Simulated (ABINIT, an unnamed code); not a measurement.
RbCl (Fm-3m), treated twice.

The database entry behind the starting cell differs from later determinations by our own check (about 0.5 % short), so it need not match the best structure at ambient conditions.

```xyz
2
Lattice="0.0000 3.2740 3.2740 3.2740 0.0000 3.2740 3.2740 3.2740 0.0000" Properties=species:S:1:pos:R:3 pbc="T T T"
Rb    0.0000    0.0000    0.0000
Cl    3.2740    3.2740    3.2740
```

The cell and positions come from the Crystallography Open Database and are kept as given unless a step says otherwise.

The first (ABINIT, G0W0 on LDA, norm-conserving files, 4×4×4 mesh, 139 bands, screening to 141.5 eV, Godby-Needs plasmon pole) moved the gap on the mesh from 4.59 eV to 7.74 eV.

What gap does the second give (ABINIT, G0W0 on LDA, norm-conserving files, 4×4×4 mesh, 330 bands, screening to 217.7 eV, Godby-Needs plasmon pole)?

7.88 eV, that is +0.13 eV from the first. More bands and a higher cutoff deepen the correlation part, unequally for the two edges.

In the G0W0 run levels were corrected at 1 k point alone, so a gap called «on the mesh» is the least over those, and an edge elsewhere would be missed.

The many-body steps are scalar-relativistic: spin-orbit coupling is not in them.

Measured cost of this study's runs, whether or not they are used above (ABINIT, LDA, RbCl, 2 atoms, cutoff 24 Ha), all on 4 MPI ranks of Arm Neoverse V2, shared host:

| run | k-mesh | bands | screening cutoff | frequencies | wall time |
| --- | --- | --- | --- | --- | --- |
| SCF | 6×6×6 | – | – | – | 5.5 s |
| states at fixed density | 4×4×4 | 338 | – | – | 27 s |
| screening | 4×4×4 | 139 | 5.2 Ha | plasmon pole | 24 s |
| G0W0 self-energy | 4×4×4 | 139 | 5.2 Ha | plasmon pole | 8.3 s |
| screening | 4×4×4 | 330 | 8 Ha | plasmon pole | 1.7 min |
| G0W0 self-energy | 4×4×4 | 330 | 8 Ha | plasmon pole | 51 s |

Each time is that of one step. Some steps read the files of earlier runs, which need not all be listed here.

[Paths, hosts, dates, memory and timing lines, banners, echoed tables and standing remarks are left out of the program output.]

[Logs are printed without paths, hosts, clocks, repeated set-up lines and the standing remarks that a program may print on its own settings, such as how far it seeks lower states.]

[Runs of the session that timed out or met a known fault of the program may be left out.]

[Hosts, paths, dates, database ids (printed as entryN), source tags and the programs' standing remarks are cut or masked in the printed files.]

[G0W0 gaps are taken among the corrected bands and points alone; a level outside them can change the order at an edge.]

[Where the unnamed code stands beside ABINIT at settings called matched, ABINIT's density can come from a denser mesh and the files from another edition; pairs whose starting gaps differed by over 0.03 eV were left out, so agreement reads better than it is.]
